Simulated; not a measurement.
# CdS (F-43m): Na_i (void), q = 0, part 2 of 2

Aim: the structure, spin and electronic states of Na_i (void) in CdS (F-43m) with charge 0. The model is a cell of 54 host atoms with 1 Na put in.

Plane-wave PAW DFT, r2SCAN; relaxation and single points of a defect supercell.

So far: Set-up; Geometry, r2SCAN.

## Step 3: Single point on the relaxed structure

Level of this step: plane-wave PAW DFT, r2SCAN; single point of a neutral defect supercell on the structure relaxed with r2SCAN; PAW set soft_1.

Defect states can disperse in a cell of this size, so the energy is taken again at a 2×2×2 shifted mesh, on the relaxed structure. This run also reports how far each state near the gap is spread, and the spin density at the nuclei.

The sampling is now a 2×2×2 shifted mesh.

The input, q0_M1.point/input.yaml:

```yaml
crystal:
  checkpoint: "../q0_M1.relax.run"
  host: checkpoint
basis:
  ecutwfc: 500
  xc_grid: 2
hamiltonian:
  xc: r2scan
  pseudopotentials: { kind: paw, paw: { folder: soft_1 } }
kpoints:
  mp_grid: { grid: [2, 2, 2], shift: [0.5, 0.5, 0.5] }
magnetization:
  spin_polarized: true
  initial_magnetization: 1
  spin_locking: { lock_magnetization: hard }
scf:
  occupations: { method: fermi_dirac, width: 0.01 }
  max_iter: 100
output:
  forces: true
  eigenvalues: true
  charged_corrections:
    epsilon: 6.49
    static_epsilon: 10.34
    defect_position: [0.083333, 0.75, 0.75]
  eigenstates: { localisation: true }
  populations: true
  efg: {}
  band_densities: [{ bands: [v1, v1] }, { bands: [c1, c1] }]
  write_density: true
  write_potential: true
  volumetric_format: npy
checkpoint:
  read: "../q0_M1.relax.run"
  write: "../q0_M1.point.run"
  compress: false
  write_wavefunctions: false
  write_every: 100000
```

Run with:

```sh
dft run input.yaml --threads 4 --pin off --max-ram 15073MiB --backend cpu --events-out ev --progress --plain --runs-dir out
```

Numbers of over 12 decimals in the logs are rounded to 6 here.

Log:

```text
[...]
crystal.checkpoint: the structure is that of <dir>, a `relax` run, at its step 5: its result, under r2scan at a charge of 0 e; 55 atoms read, 0 with a starting moment; crystal.structure_sha256 for this input is
Cd: output.efg is read without spin–orbit coupling, which moves field gradients at and beside such atoms by some per cent and up to a factor of two; PAW files take it under magnetization.noncollinear and magnetization.spin_orbit
[...]
Crystal: 55 atoms, lattice volume = 1371.338 Å³
Basis set: ecut = 500 eV, 34717 PW (Γ), exchange–correlation on 192×192×192 points (8 copies of the dense FFT grid, shifted against one another)
Bands: 428, of which v1, the nominal top of the filled ones, is band 356 counted from 1 (355 counted from 0)
Symmetry: 1 space group operations
[...]
k-points: 4 of 8 (time reversal used)
[...]
Stability of the state it starts from, as read at its close in the collinear treatment: not read, because the mixer in use, unlike msr1, does not test its closes by its own steps (another_mixer); its run was given moments
Starting moments: Σ|m| = 1 μB on 55 of 55 sites; this step starts from the density that it was given
[...]
SCF iter  11: F=-249231.084552 eV  HF=-249231.084552 eV  |F-HF|=5.44e-9  |Δ(HF+E_count)|=   4.47e-8  Δρ=6.03e-7 (↑6.03e-7 ↓5.78e-7)  dr2=1.28e-8  dr2_τ=4.07e-10  dr2_m=1.52e-10  M=1.000 μB ∫|m|=1.027 μB  ethr=4.31e-12  ⟨swp⟩=7.6  Hψ=18762  notcnv=0
SCF 1 converged in 11 iterations: F = -249231.084552 eV  dr2 = 1.28e-8
[...]
this state was not tested for a lower state beside it, because the mixer in use, unlike msr1, does not test its closes by its own steps (another_mixer; see scf.mixing.algorithm and scf.lower_state_search)
SCF converged after 11 iterations
Magnetization: 1.0000 μB (356.0000 up, 355.0000 down)
Absolute magnetization: 1.0364 μB (∫|ρ↑−ρ↓|, with the PAW one-centre terms)
[...]
Per-site moments (μB) at R_I (Å): [(0.00536642, 1.049312), (0.011885, 1.041778), (0.0051394, 1.047367), [... 52 left out ...]
Free energy (F): -249231.084552 eV
[...]
Internal energy: -249231.084552 eV  (E = F + TS)
E sigma→0 (E₀):  -249231.084552 eV
Fermi energy:    8.731706 (↑ 9.262274, ↓ 7.387998) eV
[...]
--- Forces (eV/Å), atoms counted from 1 ---
  atom   1  Cd     0.01456109     0.01768140     0.01876223
  atom   2  S     -0.01994378    -0.02130027    -0.02153676
  [... 2 atoms left out ...]
  atom   5  Cd     0.02278373     0.00845392     0.02574958
  [... 4 atoms left out ...]
  atom  10  S     -0.03763820    -0.02333696    -0.02527299
  [... 1 atom left out ...]
  atom  12  S     -0.01513011     0.00149378    -0.01616802
  atom  13  Cd     0.02389961     0.02367439     0.01378815
  [... 2 atoms left out ...]
  atom  16  S     -0.01452789    -0.01433923     0.00119398
  atom  17  Cd     0.01856817     0.01966029     0.01553916
  [... 17 atoms left out ...]
  atom  35  Cd     0.00956783     0.02542113     0.02446313
  [... 12 atoms left out ...]
  atom  48  S     -0.02609924    -0.02692211    -0.03691963
  [... 5 atoms left out ...]
  atom  54  S     -0.00010903    -0.01721581    -0.01601351
  atom  55  Na    -0.00255990    -0.00326271     0.00039378
  max |Σ_I F_I| component: 2.64e-3 eV/Å
--- PAW observables at the nuclei: V_zz in 10²¹ V/m², potentials from the cell's mean, atoms counted from 1 ---
  [... 8 lines on atoms farther from the defect left out ...]
  atom   5  Cd V_zz =    -9.883364   η = 0.0522   by run symmetry: allowed
            electrostatic potential = -7703.950287 V   contact ρ = 1092718.506004 e/Å³   contact ρ_s (e/Å³): all electrons +2.947344, valence +2.924493
  [... 8 lines on atoms farther from the defect left out ...]
  atom  10  S  V_zz =    +1.970253   η = 0.0075   by run symmetry: allowed
[...]
atom  12  S  V_zz =    +1.664955   η = 0.2797   by run symmetry: allowed
[...]
atom  13  Cd V_zz =    -9.960768   η = 0.0677   by run symmetry: allowed
[...]
atom  16  S  V_zz =    +1.646934   η = 0.2612   by run symmetry: allowed
[...]
atom  17  Cd V_zz =   -10.203112   η = 0.0126   by run symmetry: allowed
[...]
atom  35  Cd V_zz =    -9.872539   η = 0.0646   by run symmetry: allowed
[...]
atom  48  S  V_zz =    +1.987484   η = 0.0695   by run symmetry: allowed
[...]
atom  54  S  V_zz =    +1.674461   η = 0.2716   by run symmetry: allowed
[...]
atom  55  Na V_zz =    +0.014364   η = 0.5176   by run symmetry: allowed
[...]
--- Band table (eV; the first three rows and the last of 8) ---
[...]
[... further k-points left out ...]
--- Löwdin populations: 55 sites ---
  site symbol       q [e]    m [muB]
     0     Cd     18.7247     0.0210
     1      S      7.1106     0.0133
  [... 2 atoms left out ...]
     4     Cd     18.7432     0.0283
  [... 4 atoms left out ...]
     9      S      7.1175     0.0162
  [... 1 atom left out ...]
    11      S      7.1180     0.0160
    12     Cd     18.7435     0.0283
  [... 2 atoms left out ...]
    15      S      7.1179     0.0160
    16     Cd     18.7455     0.0297
  [... 17 atoms left out ...]
    34     Cd     18.7432     0.0283
  [... 12 atoms left out ...]
    47      S      7.1177     0.0162
  [... 5 atoms left out ...]
    53      S      7.1180     0.0160
    54     Na      8.4280     0.0158
  spilling = 0.007056 (of n_electrons = 711.000000)
--- Band densities, each state counted as filled ---
  window                                       electrons  max residual (eV)  cut levels
  bands: [v1, v1]                    1.000000 + 1.000000             3.0e-4           0
  bands: [c1, c1]                    1.000000 + 1.000000             2.8e-4           0
```

Elapsed: 14 min, on 4 threads of Arm Neoverse V1, shared host; peak memory 13 GiB.

In the SCF lines HF is the Harris–Foulkes energy and dr2 the Hartree energy of the density residual, in eV; the loop may stop once dr2 is under the threshold and the program's other checks hold. Hψ counts applications of the Hamiltonian.

Under r2SCAN at a 2×2×2 shifted mesh the largest force component on this structure is 0.05 eV/Å.

States next to the filling edge at the first k-point, on the run's own zero (eigenstates.tsv). The participation number counts the atoms that a state is spread over, of 55; bands count from 0.

| spin | band | energy (eV) | occupation | participation | largest share on | share |
| --- | --- | --- | --- | --- | --- | --- |
| down | 349 | 5.892 | 1.00 | 32.7 | S4 | 0.04 |
| down | 350 | 5.922 | 1.00 | 35.2 | S20 | 0.06 |
| down | 351 | 6.043 | 1.00 | 38.2 | S32 | 0.04 |
| down | 352 | 6.043 | 1.00 | 38.2 | S24 | 0.04 |
| down | 353 | 6.378 | 1.00 | 36.3 | S20 | 0.04 |
| down | 354 | 6.378 | 1.00 | 36.3 | S20 | 0.04 |
| down | 355 | 8.391 | 0.00 | 53.7 | Cd13 | 0.02 |
| down | 356 | 9.565 | 0.00 | 50.6 | Cd13 | 0.04 |
| down | 357 | 9.838 | 0.00 | 49.4 | Cd13 | 0.03 |
| down | 358 | 9.945 | 0.00 | 36.4 | Cd17 | 0.09 |
| down | 359 | 9.990 | 0.00 | 40.8 | Cd5 | 0.06 |
| up | 350 | 5.906 | 1.00 | 34.9 | S20 | 0.06 |
| up | 351 | 6.026 | 1.00 | 38.1 | S32 | 0.04 |
| up | 352 | 6.026 | 1.00 | 38.1 | S24 | 0.04 |
| up | 353 | 6.362 | 1.00 | 36.2 | S20 | 0.04 |
| up | 354 | 6.362 | 1.00 | 36.2 | S20 | 0.04 |
| up | 355 | 8.351 | 1.00 | 53.6 | Cd13 | 0.03 |
| up | 356 | 9.529 | 0.00 | 50.2 | Cd13 | 0.04 |
| up | 357 | 9.808 | 0.00 | 48.9 | Cd17 | 0.03 |
| up | 358 | 9.907 | 0.00 | 36.5 | Cd17 | 0.09 |
| up | 359 | 9.951 | 0.00 | 40.4 | Cd5 | 0.06 |
| up | 360 | 9.951 | 0.00 | 40.4 | Cd13 | 0.06 |

Valence electrons by atom (Löwdin), nearest atoms first, with the excess over far atoms of the same element, which can also hold differences between inequivalent host sites (the log counts sites from 0):

| atom | distance from the centre (Å) | electrons | excess |
| --- | --- | --- | --- |
| Na55 | 0.01 | 8.428 | - |
| Cd35 | 2.80 | 18.743 | 0.025 |
| Cd5 | 2.82 | 18.743 | 0.025 |
| Cd13 | 2.82 | 18.743 | 0.025 |
| Cd17 | 2.83 | 18.745 | 0.027 |
| S12 | 2.86 | 7.118 | 0.010 |
| S16 | 2.87 | 7.118 | 0.010 |
| S10 | 2.87 | 7.118 | 0.009 |

The atoms' spheres hold 0.49 of the 1 μB, none over 0.02 μB.

Isotropic hyperfine couplings from the contact spin densities (Fermi contact term with core polarisation, no dipolar part), the largest:

| atom | isotope | distance from the centre (Å) | contact spin density (e/Å³) | A (MHz) |
| --- | --- | --- | --- | --- |
| Cd17 | 111Cd | 2.83 | 3.15 | -444.7 |
| Cd13 | 111Cd | 2.82 | 2.95 | -416.7 |
| Cd5 | 111Cd | 2.82 | 2.95 | -415.8 |
| Cd35 | 111Cd | 2.80 | 2.95 | -415.6 |
| Cd1 | 111Cd | 4.85 | 1.89 | -266.8 |
| Cd23 | 111Cd | 4.84 | 1.89 | -266.7 |
| Cd31 | 111Cd | 4.84 | 1.89 | -266.6 |
| Cd29 | 111Cd | 4.86 | 1.84 | -259.1 |
| Cd3 | 111Cd | 4.87 | 1.84 | -259.0 |
| Cd41 | 111Cd | 4.87 | 1.84 | -258.9 |

Spin density in the ac plane at fractional y = 0.750, through the centre, with atoms of Na within 0.45 Å of it.

Ten even steps from '0' (0.03 × 1e-3 e/Å³) to '9' (2.10 × 1e-3 e/Å³), each cell a mean:
```
76532234541133211124431244322347876
97421011344444210001344344210013589
76420000124665310000134664310000246
33321000012455421000012455320000012
10001000002344432100012344432100001
10550122223344444322222344444432222
41131135555566554554334444556666655
75210136897677654456422455445799788
97421124798557643334531244333579756
77521001368766642112344444211136876
98531000135888641000134554210002579
88641000012577742000012344310000146
56643110001345653210011233321100123
45554332222344544332122223332222223
55444455444444444454333333333444444
55433456543454433455433443223356533
24322224541134322234421243211235530
33321001344333210012343343210012443
65421000023454210000134554210000235
55431000001344310000012455321000123
44442100001223321100012344433211123
55544322112222222221122334455554445
76544454433333323333333444456788667
77544456542443322345433454434688755
```
Columns run along a (12.5 Å), rows up along c (12.5 Å). Atoms in or near the plane, at fractional coordinates: Na at (0.08, 0.75).

Valence density in the ac plane at fractional y = 0.750, through the centre, with atoms of Na within 0.45 Å of it. It is the smooth field of the valence electrons, not physical close to the nuclei.

Ten steps, logarithmic in the rise over the least value, from '0' (0 e/Å³) to '9' (15 e/Å³), each cell a mean:
```
21000000134431000001245421000001233
21100000113332100000123331000000112
11000000001111000000001111000000001
01100000000000000000000000000000000
25641000000000000000000000000000000
27997100000000000000000000000000000
03798310111000000001221100000001110
10133200122210000001344310000011222
21000000123332100001245431000001333
21100000012332100000123321000001133
11000000000111100000001111000000011
00000000000000000000000000000000000
00000000000000000000000000000000000
00000000000000000000000000000000000
00000001111100000001111000000001111
21000001233310000001343210000001343
42100000134431000001245421000001245
43100000013332100000123431000000124
21100000001111000000001111000000001
00000000000000000000000000000000000
00000000000000000000000000000000000
00000000000000000000000000000000000
00000001111100000001111000000011221
21000001233210000001233210000001333
```
Columns run along a (12.5 Å), rows up along c (12.5 Å). Atoms in or near the plane, at fractional coordinates: Na at (0.08, 0.75).

Electrostatic potential energy in the ac plane at fractional y = 0.750, through the centre, with atoms of Na within 0.45 Å of it. With pseudopotentials it is smooth inside the atoms' cores, unlike the true potential.

Ten even steps from '0' (-9 eV) to '9' (12 eV), each cell a mean:
```
47899998620037899998510047999998632
67899999863136899999853137899999876
77899999998777899999988777899999988
76788999999999999999999999999999988
51126899999999999999999999999999987
50000589999999999999889999999999988
74000278888899999987656899999988888
77643577765568999987301378999986556
57888888863125899998500037999986312
47899999986324789999853237899998632
67899999998767789999988778899999876
88999999999998899999999999999999999
99999999999999999999999999999999999
99999999999999999999999999999999999
89999998767899999988767899999987767
57999998521368999987312579999986312
04799998620026899998400048999997400
13789999873236899999741137899999741
66789999998777899999987667899999987
98999999999999999999999989999999999
99999999999999999999999999999999999
99999999999999999999999999999988889
89999998767899999998767899999987557
68999998522478999987422479999986313
```
Columns run along a (12.5 Å; values clipped at the 3rd and 97th percentile), rows up along c (12.5 Å). Atoms in or near the plane, at fractional coordinates: Na at (0.08, 0.75).

From the caveats of place-levels on the r2SCAN run of this state at a 2×2×2 shifted mesh, each cut to its opening words:

- charge 0 (1 μB): a band-filling correction moves a carrier to the host's band edge, which changes its energy by -0.762 eV
- charge 0 (1 μB): its alignment with the host at atomic sites is doubtful: the mean over the far sites moves by -0.0765 eV from their farther parts to their nearer, more than [...]
- charge 0 (1 μB): its moments are held at its close (magnetization.spin_locking), by a field of 0.341 eV a Bohr magneton, and its energy and levels are of the state that this [...]
- charge 0 (1 μB): flagged: stability check not made

## Step 4: Summary of results

```
charge                                                                 : 0
total moment                                                           : 1.00 μB, locked in the input
energy gained in the first finished relaxation of this state as set up : 1.50 eV, from the start as set up
largest displacement from the places given at the start                : 0.27 Å
neighbours of Na55                                                     : Cd 2.81, Cd 2.81, Cd 2.81, Cd 2.82, S 2.87, S 2.87, S 2.87, S 2.87, S 2.87, S 2.88 Å
states at the filling edge                                             : highest filled above lowest empty
```

What this shows: At charge 0 the cell relaxes by 1.50 eV from its start (a figure that depends in part on that start) in its first finished relaxation; after the last one (r2SCAN) atoms stand up to 0.27 Å from the places given at the start. place-levels (r2SCAN) holds charge 0 at 1 μB, and puts (+1/0) at 1.55 eV (with band filling) above the valence top, with a gap of 1.54 eV. The energy fell by 1.503 eV from the randomly displaced start; against the sites as typed, Cd17 ends farthest off, by 0.27 Å, once the mean shift is taken out. Under r2SCAN at a 2×2×2 shifted mesh, the highest filled level lies above the lowest empty one, over k-points or spin channels, under a smearing of 0.01 eV. Under r2SCAN at a 2×2×2 shifted mesh, the place-levels run that reads this state adds a band-filling term of -0.76 eV, which it does where it finds carriers beyond a band edge of the host. Under r2SCAN the spin or a carrier reads as spread out; as far as it is, those hyperfine couplings shrink as the cell grows and aren't those of a centre alone. Limits: r2SCAN makes the gap too small and tends to spread out bound carriers; spin–orbit coupling, which can matter with heavy atoms, is left out.

[Logs are printed without paths, hosts, clocks, repeated set-up lines and the standing remarks that a program may print on its own settings, such as how far it seeks lower states.]

[Hosts, paths, dates, database ids (printed as entryN), source tags and the programs' standing remarks are cut or masked in the printed files.]

[A defect's name tells the site on which it was built; relaxed atoms can leave that site.]

[For some hosts the program warned that the k-mesh of the response run may be too coarse for force constants and the static dielectric constant; such warnings are not shown here.]
